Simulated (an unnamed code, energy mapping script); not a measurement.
**Spin model of EuO in the rock-salt structure from collinear orders**

Aim: the exchange couplings of EuO in the rock-salt structure from the energies of a few collinear orders, and the ordering temperature that they give.

Calculated with the unnamed code; PBE; plane waves, collinear spin, no spin–orbit coupling.

**What experiment says.**

“Epitaxy, stoichiometry, and magnetic properties of Gd-doped EuO films on YSZ (001)” (2009, arxiv:0903.1632) quotes from earlier work for EuO, rock salt (literature value, 300 K): lattice constant a (cubic lattice constant) 5.144 Å [Literature value at room temperature, quoted for substrate matching].

“Measurements of thermodynamic and transport properties of EuC2: a low-temperature analogue of EuO” (2011, arxiv:1103.0980) quotes from earlier work for EuO (bulk crystal): ordering temperature (Curie temperature, quoted) 69 K [literature value quoted in passing, without reference or sample details].

In doubt: warnings of the run leave room for a lower electronic state (steps 3, 5), so energies may not be the lowest and differences between runs may mislead.

## Step 1: The starting structure

Symmetry: Fm-3m, No. 225, cubic system. Conventional cell: a = 5.180 Å, b = 5.180 Å, c = 5.180 Å, α = 90.00°, β = 90.00°, γ = 90.00°. Nearest to Eu lie 6 O at 2.59 Å. O has 6 Eu at 2.59 Å nearest. rocksalt prototype, lattice guessed from radii. Farther neighbours and most contacts between anions are not listed.

This cell was built for the study (rocksalt prototype, lattice guessed from radii), not taken from an experiment; the compound need not form in this structure.

The cell was relaxed beforehand in the unnamed code under PBE with U = 6 eV on Eu f, ortho-atomic projectors, from parallel moments.

No correction acts on the open shell here, which makes this the cheap baseline.

## Step 2: Order 1: parallel, cell A of 4 atoms

The parallel order is the zero of energy for this cell and mesh.

Input file input.yaml:

```yaml
crystal:
  lattice:
    - [0.0, -2.58989784, -2.58989784]
    - [0.0, 2.58989784, -2.58989784]
    - [5.17979568, 0.0, 0.0]
  atoms:
    - { symbol: Eu, position: [0.5, 0.5, 0.5], spin: 7.0 }
    - { symbol: Eu, position: [0.0, 0.0, 0.0], spin: 7.0 }
    - { symbol: O, position: [0.5, 0.5, 0.0] }
    - { symbol: O, position: [0.0, 0.0, 0.5] }
magnetization:
  spin_polarized: true
kpoints:
  mp_grid: { grid: [7, 7, 5] }
hamiltonian:
  xc: pbe
scf:
  occupations: { method: fermi_dirac, width: 0.05 }
output:
  eigenvalues: true
```

Run with:

```
dft run input.yaml --threads 4 --pin off --max-ram 8192MiB --backend cpu --events-out ev --progress --plain --runs-dir out
```

Numbers of over 12 decimals in the logs are rounded to 6 here.

The program printed:

```text
Engine: dft, aarch64-unknown-linux-gnu
Pseudopotentials: kind: paw
Pseudopotential: Eu, paw, valence charge 17, recommended cutoff 420 eV (normal), Eu.paw
Pseudopotential: O, paw, valence charge 6, recommended cutoff 420 eV (normal), O.paw
Functional definition: PBE
  parameter kappa = 0.804
  parameter beta = 0.066725
  exchange = pbe_x(kappa = kappa, mu = beta*pi^2/3)
  correlation = pbe_c(beta = beta)
Crystal: 4 atoms, lattice volume = 69.488 Å³
Basis set: ecut = 420 eV, 1337 PW (Γ)
Bands: 36, of which v1, the nominal top of the filled ones, is band 23 counted from 1 (22 counted from 0)
Symmetry: 32 space group operations
Space group: Fm-3m (ITA 225), of the structure as read, at distance tolerance 4.1e-5 Å
Magnetic group: BNS 225.116 (UNI 1618), of the structure as read, at distance tolerance 4.1e-5 Å
k-points: 30 of 245
Non-local potential: Eu, projectors of the file, l = 0: 3, l = 1: 2, l = 2: 2, l = 3: 3
Non-local potential: O, projectors of the file, l = 0: 2, l = 1: 2, l = 2: 1
PAW form: soft (Blöchl's): semilocal exchange-correlation on the pseudo side does not see the compensation charge
PAW one-centre angular grid: Eu, 590 points (default); XC on 64 Gauss nodes
PAW one-centre angular grid: O, 110 points (default); XC on 64 Gauss nodes
Initial density: superposition of atomic densities (chi_scale 0.1, normalization cell)
Starting moments: Σ|m| = 14 μB on 2 of 4 sites
Initial wavefunctions: pseudopotential atomic-orbital guess
Functional: x = pbe(κ = 0.804, μ = 0.219515), c = pbe(β = 0.066725)
SCF iter   1: F=—  HF=-18675.287032 eV  |F-HF|=—  |Δ(HF+E_count)|=         —  Δρ=6.58e-2 (↑6.50e-2 ↓6.58e-2)  dr2=1.20e1  dr2_m=5.03e-1  M=13.629 μB ∫|m|=13.760 μB  β_m=0.30  ethr=3.10e-3  ⟨swp⟩=5.1  Hψ=8100  notcnv=0
Mixer restart at iter 1: flushing history
preconditioner: auto → Kerker (q_TF=auto, 2.547 Å⁻¹)  [metal: Δε(μ)=0.015 eV  Ē_g=13.253 eV  σ=0.050 eV  W_gap=0.08  n_scr=20 (ndim 8)  ℏωp=28.9 eV  f_vac=0.000  D(μ)=8.82/eV (n_scr^D=122)]
spin=Collinear: Kerker preconditioning applied to the charge; magnetization (m = ρ↑ − ρ↓) channel mixes plain (no charge-response kernel on spin).
SCF iter   2: F=—  HF=-18673.378764 eV  |F-HF|=—  |Δ(HF+E_count)|=    1.91e0  Δρ=3.35e-2 (↑3.35e-2 ↓3.23e-2)  dr2=2.89e0  dr2_m=2.69e-1  M=13.609 μB ∫|m|=13.811 μB  β_m=0.43  ethr=3.10e-3  ⟨swp⟩=2.1  Hψ=4441  notcnv=0  defer=68
SCF iter   3: F=—  HF=-18673.343231 eV  |F-HF|=—  |Δ(HF+E_count)|=   3.55e-2  Δρ=2.04e-2 (↑2.04e-2 ↓1.42e-2)  dr2=3.79e-1  dr2_m=7.27e-2  M=13.654 μB ∫|m|=13.948 μB  β_m=0.71  ethr=3.10e-3  ⟨swp⟩=2.4  Hψ=4031  notcnv=0  defer=70
SCF iter   4: F=—  HF=-18673.869919 eV  |F-HF|=—  |Δ(HF+E_count)|=   5.27e-1  Δρ=9.49e-3 (↑9.49e-3 ↓4.51e-3)  dr2=1.16e-1  dr2_m=8.82e-3  M=13.894 μB ∫|m|=14.235 μB  β_m=0.86  ethr=8.25e-4  ⟨swp⟩=3.1  Hψ=4567  notcnv=0  defer=70
SCF iter   5: F=—  HF=-18673.930192 eV  |F-HF|=—  |Δ(HF+E_count)|=         —  Δρ=1.04e-2 (↑1.04e-2 ↓3.97e-3)  dr2=7.88e-2  dr2_m=1.94e-2  M=13.993 μB ∫|m|=14.405 μB  β_m=0.86  ethr=2.53e-4  ⟨swp⟩=3.9  Hψ=5532  notcnv=0  defer=81
Mixer restart at iter 5: flushing history
SCF iter   6: F=—  HF=-18673.983919 eV  |F-HF|=—  |Δ(HF+E_count)|=   5.37e-2  Δρ=3.53e-3 (↑3.53e-3 ↓2.24e-3)  dr2=1.43e-2  dr2_m=1.43e-3  M=13.985 μB ∫|m|=14.382 μB  β_m=0.74  ethr=1.71e-4  ⟨swp⟩=3.0  Hψ=4778  notcnv=0  defer=91
SCF iter   7: F=—  HF=-18673.966267 eV  |F-HF|=—  |Δ(HF+E_count)|=         —  Δρ=4.72e-3 (↑4.72e-3 ↓1.41e-3)  dr2=1.37e-2  dr2_m=3.10e-3  M=13.971 μB ∫|m|=14.358 μB  β_m=0.74  ethr=3.10e-5  ⟨swp⟩=2.5  Hψ=4772  notcnv=0  defer=93
Mixer restart at iter 7: flushing history
SCF iter   8: F=—  HF=-18673.978052 eV  |F-HF|=—  |Δ(HF+E_count)|=   1.18e-2  Δρ=6.90e-4 (↑6.90e-4 ↓6.90e-4)  dr2=1.14e-3  dr2_m=3.91e-5  M=13.966 μB ∫|m|=14.354 μB  β_m=0.70  ethr=2.98e-5  ⟨swp⟩=2.5  Hψ=4588  notcnv=0  defer=96
SCF iter   9: F=—  HF=-18673.978152 eV  |F-HF|=—  |Δ(HF+E_count)|=   1.00e-4  Δρ=2.09e-3 (↑2.09e-3 ↓5.00e-4)  dr2=3.36e-3  dr2_m=5.43e-4  M=13.959 μB ∫|m|=14.342 μB  β_m=0.78  ethr=2.48e-6  ⟨swp⟩=2.1  Hψ=4194  notcnv=0  defer=94
SCF iter  10: F=—  HF=-18673.981895 eV  |F-HF|=—  |Δ(HF+E_count)|=   3.74e-3  Δρ=3.76e-4 (↑3.76e-4 ↓2.56e-4)  dr2=3.85e-4  dr2_m=5.78e-6  M=13.951 μB ∫|m|=14.331 μB  β_m=0.89  ethr=2.48e-6  ⟨swp⟩=2.1  Hψ=4291  notcnv=0  defer=94
SCF iter  11: F=—  HF=-18673.981954 eV  |F-HF|=—  |Δ(HF+E_count)|=   5.89e-5  Δρ=7.94e-5 (↑7.59e-5 ↓7.94e-5)  dr2=2.01e-5  dr2_m=1.69e-7  M=13.950 μB ∫|m|=14.333 μB  β_m=0.94  ethr=8.37e-7  ⟨swp⟩=2.0  Hψ=3519  notcnv=0  defer=94
SCF iter  12: F=—  HF=-18673.981959 eV  |F-HF|=—  |Δ(HF+E_count)|=   4.98e-6  Δρ=4.01e-5 (↑4.01e-5 ↓2.19e-5)  dr2=1.47e-6  dr2_m=1.36e-7  M=13.950 μB ∫|m|=14.332 μB  β_m=0.97  ethr=4.37e-8  ⟨swp⟩=2.6  Hψ=3589  notcnv=0  defer=94
SCF iter  13: F=—  HF=-18673.981962 eV  |F-HF|=—  |Δ(HF+E_count)|=   2.85e-6  Δρ=1.21e-5 (↑1.21e-5 ↓1.06e-5)  dr2=1.36e-7  dr2_m=1.94e-8  M=13.950 μB ∫|m|=14.332 μB  β_m=0.97  ethr=3.19e-9  ⟨swp⟩=2.0  Hψ=3251  notcnv=0  defer=94
SCF iter  14: F=—  HF=-18673.981962 eV  |F-HF|=—  |Δ(HF+E_count)|=   1.44e-7  Δρ=6.33e-6 (↑6.33e-6 ↓2.44e-6)  dr2=3.36e-8  dr2_m=4.44e-9  M=13.950 μB ∫|m|=14.331 μB  β_m=0.98  ethr=2.96e-10  ⟨swp⟩=2.0  Hψ=3426  notcnv=0  defer=94
SCF iter  15: F=-18673.981962 eV  HF=-18673.981962 eV  |F-HF|=9.01e-9  |Δ(HF+E_count)|=   2.64e-8  Δρ=1.98e-6 (↑1.66e-6 ↓1.98e-6)  dr2=1.03e-8  dr2_m=6.34e-11  M=13.950 μB ∫|m|=14.331 μB  ethr=7.30e-11  ⟨swp⟩=6.3  Hψ=7480  notcnv=0
SCF 1 converged in 15 iterations: F = -18673.981962 eV  dr2 = 1.03e-8
  greatest PAW one-centre occupation: 1.000 electrons in one spin orbital (limit 2), on the Eu atom at site 1 (counted from 0), in its partial waves of l = 0
SCF converged after 15 iterations
Magnetization: 13.9500 μB (29.9750 up, 16.0250 down)
Absolute magnetization: 14.3314 μB (∫|ρ↑−ρ↓|, with the PAW one-centre terms)
Spin contamination: 0.0288 ħ² per cell (⟨S²⟩ above its minimum at these occupations)
Per-site moments (μB) at R_I (Å): [(6.631573, 1.068332859), (6.631573, 1.068332859), (-0.079447, 1.068332859), (-0.079447, 1.068332859)]
Free energy (F): -18673.981962 eV
Harris-Foulkes:  -18673.981962 eV  (|F-HF|=9.01e-9)
Internal energy: -18673.960781 eV  (E = F + TS)
E sigma→0 (E₀):  -18673.971372 eV
Entropy (-TS):   -0.021181 eV (-5.295 meV/atom)
Fermi energy:    13.760531 eV
--- Per-component energies (eV) ---
  E_band       = 110.455697
  E_kinetic    = 1059.468874
  E_local      = -3949.081083  (includes V_loc(G=0)·N_el)
  E_nonlocal   = 1030.217361
  E_hartree    = 1538.387883
  E_xc         = -508.087070
  E_vxc        = -601.901633  (∫ρ·V_xc dr)
  E_paw        = -13084.500889  (= ΣΔE_a)
  E_vpaw       = -505.028973  (= ΣTr[D̂ρ^β])
  E_aug_tail   = 0.004681  (compensation charges beyond the density's cutoff)
  E_ewald      = -4760.370539
  E_smearing   = -0.021181  (= −TS)
  E_closure    = -0.000000  (closes the sum)
  Σ components = -18673.981962   (vs F -18673.981962, Δ=0.00e0)
--- Band table (eV; the first three rows and the last of 60) ---
  k-point 0 ↑: bands = [... 19 lower, 13.2764, 13.3284, 13.3558, 13.3558, 13.4266, 13.4720, 13.4722, 13.4722, ... 9 higher]
  k-point 1 ↑: bands = [... 19 lower, 13.3322, 13.3504, 13.3504, 13.4348, 13.4348, 13.4481, 13.4859, 13.6068, ... 9 higher]
  k-point 2 ↑: bands = [... 19 lower, 13.3475, 13.3475, 13.3734, 13.3734, 13.3776, 13.3913, 13.4869, 13.6642, ... 9 higher]
  k-point 29 ↓: bands = [... 19 lower, 16.8813, 17.8816, 17.8975, 17.9305, 17.9369, 18.0486, 18.0503, 18.1214, ... 9 higher]
```

Run time: 16 s. Hardware: 4 threads of Arm Neoverse N1, shared host; peak memory 0.46 GiB.

Spin moment in the sphere by atom:

| atom | spin moment in the sphere (μB) |
| --- | --- |
| Eu1 | 6.63 |
| Eu2 | 6.63 |
| O3 | -0.08 |
| O4 | -0.08 |

The run ends ferromagnetic.

## Step 3: Run 2 (compensated +−; cell A, 4 atoms)

This order reverses 8 of the 12 neighbours at 3.66 Å, 0 of the 6 neighbours at 5.18 Å and 16 of the 24 neighbours at 6.34 Å, counted for an average magnetic atom.

input.yaml, as its differences from that of step 2:

```diff
@@ -7,3 +7,3 @@
     - { symbol: Eu, position: [0.5, 0.5, 0.5], spin: 7.0 }
-    - { symbol: Eu, position: [0.0, 0.0, 0.0], spin: 7.0 }
+    - { symbol: Eu, position: [0.0, 0.0, 0.0], spin: -7.0 }
     - { symbol: O, position: [0.5, 0.5, 0.0] }
```

The program printed:

```text
[...]
Crystal: 4 atoms, lattice volume = 69.488 Å³
Basis set: ecut = 420 eV, 1337 PW (Γ)
Bands: 36, of which v1, the nominal top of the filled ones, is band 23 counted from 1 (22 counted from 0)
Symmetry: 16 space group operations
[...]
k-points: 30 of 245
[...]
Starting moments: Σ|m| = 14 μB on 2 of 4 sites
Starting magnetic order: antiferromagnet; a translation exchanges its spin sublattices: spin-degenerate at every k-point
[...]
the translation (0.5, 0.5, 0.5) carries every atom to within crystal.symmetry.tolerance of an atom of its element with the starting moment reversed, but both spin channels are solved: the dense FFT box has an odd point count along it
SCF iter   1: F=—  HF=-18675.208293 eV  |F-HF|=—  |Δ(HF+E_count)|=         —  Δρ=6.48e-2 (↑6.48e-2 ↓6.48e-2)  dr2=1.19e1  dr2_m=4.88e-1  M=0.000 μB ∫|m|=13.208 μB  β_m=0.30  ethr=3.10e-3  ⟨swp⟩=5.1  Hψ=7779  notcnv=0  defer=23
[...]
SCF iter  16: F=-18673.896847 eV  HF=-18673.896847 eV  |F-HF|=2.75e-8  |Δ(HF+E_count)|=   2.71e-9  Δρ=5.15e-6 (↑5.15e-6 ↓2.67e-6)  dr2=2.66e-8  dr2_m=5.16e-9  M=-0.000 μB ∫|m|=13.702 μB  ethr=6.51e-12  ⟨swp⟩=8.5  Hψ=10296  notcnv=0
SCF 1 converged in 16 iterations: F = -18673.896847 eV  dr2 = 2.66e-8
[...]
WARN: an SCF from ferromagnetic starting moments (-7.00, -7.00, 0.00, 0.00 Bohr magnetons, atom by atom) was not made, by what the run has read of turns of its moments that order reads lower: the deck asks for what bars it, or types moments that do (magnetization.spin_polarized, in the input reference, names some of the keys), or the run goes by scf.lower_state_search: light, the default, which as a rule tries one only behind a close that has lost an order of both signs, or on which an open d or half-filled 4f shell of a PAW file has lost a moment that was set nearer to Hund's than to what is left; [rest of the remark cut]
SCF converged after 16 iterations
Magnetization: -0.0001 μB (23.0000 up, 23.0000 down)
Absolute magnetization: 13.7038 μB (∫|ρ↑−ρ↓|, with the PAW one-centre terms)
[...]
Per-site moments (μB) at R_I (Å): [(6.576284, 1.068332859), (-6.576341, 1.068332859), (0.030976, 1.068332859), (-0.030975, 1.068332859)]
Free energy (F): -18673.896847 eV
[...]
Internal energy: -18673.869886 eV  (E = F + TS)
E sigma→0 (E₀):  -18673.883366 eV
Entropy (-TS):   -0.026962 eV (-6.740 meV/atom)
Fermi energy:    13.719086 eV
[...]
--- Band table (eV; the first three rows and the last of 60) ---
  k-point 0 ↑: bands = [... 19 lower, 13.4739, 13.4739, 13.5858, 13.6915, 13.6915, 13.7461, 15.8881, 15.8881, ... 9 higher]
  k-point 1 ↑: bands = [... 19 lower, 13.4471, 13.4471, 13.5265, 13.6823, 13.6823, 14.3075, 15.5862, 16.2910, ... 9 higher]
  k-point 2 ↑: bands = [... 19 lower, 13.4102, 13.4840, 13.5752, 13.6735, 13.6735, 14.9041, 15.2115, 16.3599, ... 9 higher]
  k-point 29 ↓: bands = [... 19 lower, 13.3504, 13.4492, 13.4504, 13.4924, 14.9516, 15.0648, 16.7970, 16.8356, ... 9 higher]
```

The job ended after 17 s (4 threads; peak memory 0.48 GiB; 44 s of CPU time).

Spin moment in the sphere by atom:

| atom | spin moment in the sphere (μB) |
| --- | --- |
| Eu1 | 6.58 |
| Eu2 | -6.58 |
| O3 | 0.03 |
| O4 | -0.03 |

The run ends antiferromagnetic, 44.00 meV a magnetic atom above the parallel order of its cell (energies taken at zero occupation width, not the printed F).

## Step 4: Order 3: parallel, cell B of 4 atoms

A new cell needs its own zero of energy.

This run holds the same structure in another cell (c 5.180 → 6.344 Å, α 90.0 → 73.2°, β 90.0 → 73.2°, γ 90.0 → 60.0°).

input.yaml, the sections that differ from step 3:

```yaml
crystal:
  lattice:
    - [0.0, -2.58989784, -2.58989784]
    - [-2.58989784, 0.0, -2.58989784]
    - [2.58989784, 2.58989784, -5.17979568]
  atoms:
    - { symbol: Eu, position: [0.5, 0.5, 0.5], spin: 7.0 }
    - { symbol: Eu, position: [0.0, 0.0, 0.0], spin: 7.0 }
    - { symbol: O, position: [0.75, 0.75, 0.75] }
    - { symbol: O, position: [0.25, 0.25, 0.25] }
kpoints:
  mp_grid: { grid: [8, 8, 8] }
# magnetization, hamiltonian, scf, output: as in step 3
```

The program printed:

```text
[...]
Crystal: 4 atoms, lattice volume = 69.488 Å³
Basis set: ecut = 420 eV, 1345 PW (Γ)
Bands: 36, of which v1, the nominal top of the filled ones, is band 23 counted from 1 (22 counted from 0)
Symmetry: 24 space group operations
[...]
k-points: 65 of 512
[...]
Starting moments: Σ|m| = 14 μB on 2 of 4 sites
[...]
k-point 0 ↑: bands = [... 19 lower, 13.2444, 13.2731, 13.4459, 13.4459, 13.4511, 13.4772, 13.4773, 13.4773, ... 9 higher]
  k-point 1 ↑: bands = [... 19 lower, 13.2497, 13.4453, 13.4512, 13.4516, 13.4516, 13.4617, 13.4617, 13.4774, ... 9 higher]
  k-point 2 ↑: bands = [... 19 lower, 13.2657, 13.4228, 13.4228, 13.4551, 13.4692, 13.4692, 13.4783, 13.4840, ... 9 higher]
  k-point 64 ↓: bands = [... 19 lower, 17.3875, 17.8199, 17.8414, 17.8415, 17.9436, 18.0431, 18.1253, 18.1303, ... 9 higher]
[key lines of the parts left out:]
SCF converged after 14 iterations
Magnetization: 13.9623 μB (29.9811 up, 16.0189 down)
Free energy (F): -18673.982268 eV
Fermi energy:    13.765620 eV
```

It took 23 s on 4 threads; peak memory 0.56 GiB; 71 s of CPU time.

The run ends ferromagnetic. For each magnetic atom its energy differs from the parallel run of the first cell by -0.22 meV, an error that one common reference would have brought in.

## Step 5: Compensated +− start in cell B (4 atoms)

This order reverses 6 of the 12 neighbours at 3.66 Å, 6 of the 6 neighbours at 5.18 Å and 12 of the 24 neighbours at 6.34 Å, counted for an average magnetic atom.

input.yaml, as its differences from that of step 4:

```diff
@@ -7,3 +7,3 @@
     - { symbol: Eu, position: [0.5, 0.5, 0.5], spin: 7.0 }
-    - { symbol: Eu, position: [0.0, 0.0, 0.0], spin: 7.0 }
+    - { symbol: Eu, position: [0.0, 0.0, 0.0], spin: -7.0 }
     - { symbol: O, position: [0.75, 0.75, 0.75] }
```

The program printed:

```text
[...]
Crystal: 4 atoms, lattice volume = 69.488 Å³
Basis set: ecut = 420 eV, 1345 PW (Γ)
Bands: 36, of which v1, the nominal top of the filled ones, is band 23 counted from 1 (22 counted from 0)
Symmetry: 12 space group operations
[...]
k-points: 65 of 512
[...]
Starting moments: Σ|m| = 14 μB on 2 of 4 sites
[...]
k-point 0 ↑: bands = [... 19 lower, 13.5045, 13.5502, 13.6264, 13.6264, 13.7593, 15.7252, 15.8540, 15.8540, ... 9 higher]
  k-point 1 ↑: bands = [... 19 lower, 13.5045, 13.5362, 13.6195, 13.6195, 13.9692, 15.6475, 15.9191, 15.9191, ... 9 higher]
  k-point 2 ↑: bands = [... 19 lower, 13.5045, 13.5273, 13.6039, 13.6039, 14.5014, 15.4844, 16.0982, 16.0982, ... 9 higher]
  k-point 64 ↓: bands = [... 19 lower, 13.3980, 13.4006, 13.4038, 13.4759, 14.6464, 16.0968, 16.4193, 17.3908, ... 9 higher]
[key lines of the parts left out:]
SCF converged after 16 iterations
Magnetization: 0.0000 μB (23.0000 up, 23.0000 down)
Free energy (F): -18673.889418 eV
Fermi energy:    13.710060 eV
```

Run time: 30 s. Hardware: 4 threads; peak memory 0.58 GiB; 89 s of CPU time.

The run ends antiferromagnetic, 49.30 meV a magnetic atom above the parallel order of its cell (energies taken at zero occupation width, not the printed F).

## Step 6: Parallel start in cell C (6 atoms)

The parallel order again, as the reference for this cell.

Input file input.yaml:

```yaml
crystal:
  lattice:
    - [0.0, 2.58989784, 2.58989784]
    - [0.0, 2.58989784, -2.58989784]
    - [-7.76969352, -2.58989784, 0.0]
  atoms:
    - { symbol: Eu, position: [0.0, 0.0, 0.0], spin: 7.0 }
    - { symbol: Eu, position: [0.333333333, 0.333333333, 0.666666667], spin: 7.0 }
    - { symbol: Eu, position: [0.666666667, 0.666666667, 0.333333333], spin: 7.0 }
    - { symbol: O, position: [0.833333333, 0.833333333, 0.666666667] }
    - { symbol: O, position: [0.166666667, 0.166666667, 0.333333333] }
    - { symbol: O, position: [0.5, 0.5, 0.0] }
magnetization:
  spin_polarized: true
kpoints:
  mp_grid: { grid: [7, 7, 7] }
hamiltonian:
  xc: pbe
scf:
  occupations: { method: fermi_dirac, width: 0.05 }
output:
  eigenvalues: true
```

The program printed:

```text
[...]
Crystal: 6 atoms, lattice volume = 104.232 Å³
Basis set: ecut = 420 eV, 2005 PW (Γ)
Bands: 54, of which v1, the nominal top of the filled ones, is band 35 counted from 1 (34 counted from 0)
Symmetry: 48 space group operations
[...]
k-points: 40 of 343
[...]
Starting moments: Σ|m| = 21 μB on 3 of 6 sites
[...]
k-point 0 ↑: bands = [... 31 lower, 13.3478, 13.3478, 13.3478, 13.3576, 13.3576, 13.4735, 13.4735, 13.4737, ... 15 higher]
  k-point 1 ↑: bands = [... 31 lower, 13.3501, 13.3502, 13.3502, 13.3916, 13.4108, 13.4641, 13.4641, 13.4679, ... 15 higher]
  k-point 2 ↑: bands = [... 31 lower, 13.3600, 13.3600, 13.3685, 13.4391, 13.4391, 13.4405, 13.4519, 13.4566, ... 15 higher]
  k-point 39 ↓: bands = [... 31 lower, 17.8708, 17.9030, 17.9493, 17.9493, 17.9976, 17.9980, 18.0382, 18.0382, ... 15 higher]
[key lines of the parts left out:]
SCF converged after 14 iterations
Magnetization: 20.9343 μB (44.9672 up, 24.0328 down)
Free energy (F): -28010.973014 eV
Fermi energy:    13.761828 eV
```

Run time: 36 s. Hardware: 4 threads; peak memory 0.67 GiB.

The run ends ferromagnetic. For each magnetic atom its energy differs from the parallel run of the first cell by 0.02 meV, an error that one common reference would have brought in.

(Part 1 of 2 ends here.)

[Logs and program files are shortened in this print: banners, set-up blocks, solver, clock and traceback lines can be left out without a mark of their own.]

[Logs are printed without paths, hosts, clocks, repeated set-up lines and the standing remarks that a program may print on its own settings, such as how far it seeks lower states.]

[Hosts, paths, dates, database ids (printed as entryN), source tags and the programs' standing remarks are cut or masked in the printed files.]

[Where a cell is said to come from a database of computed structures, the database is the Materials Project.]
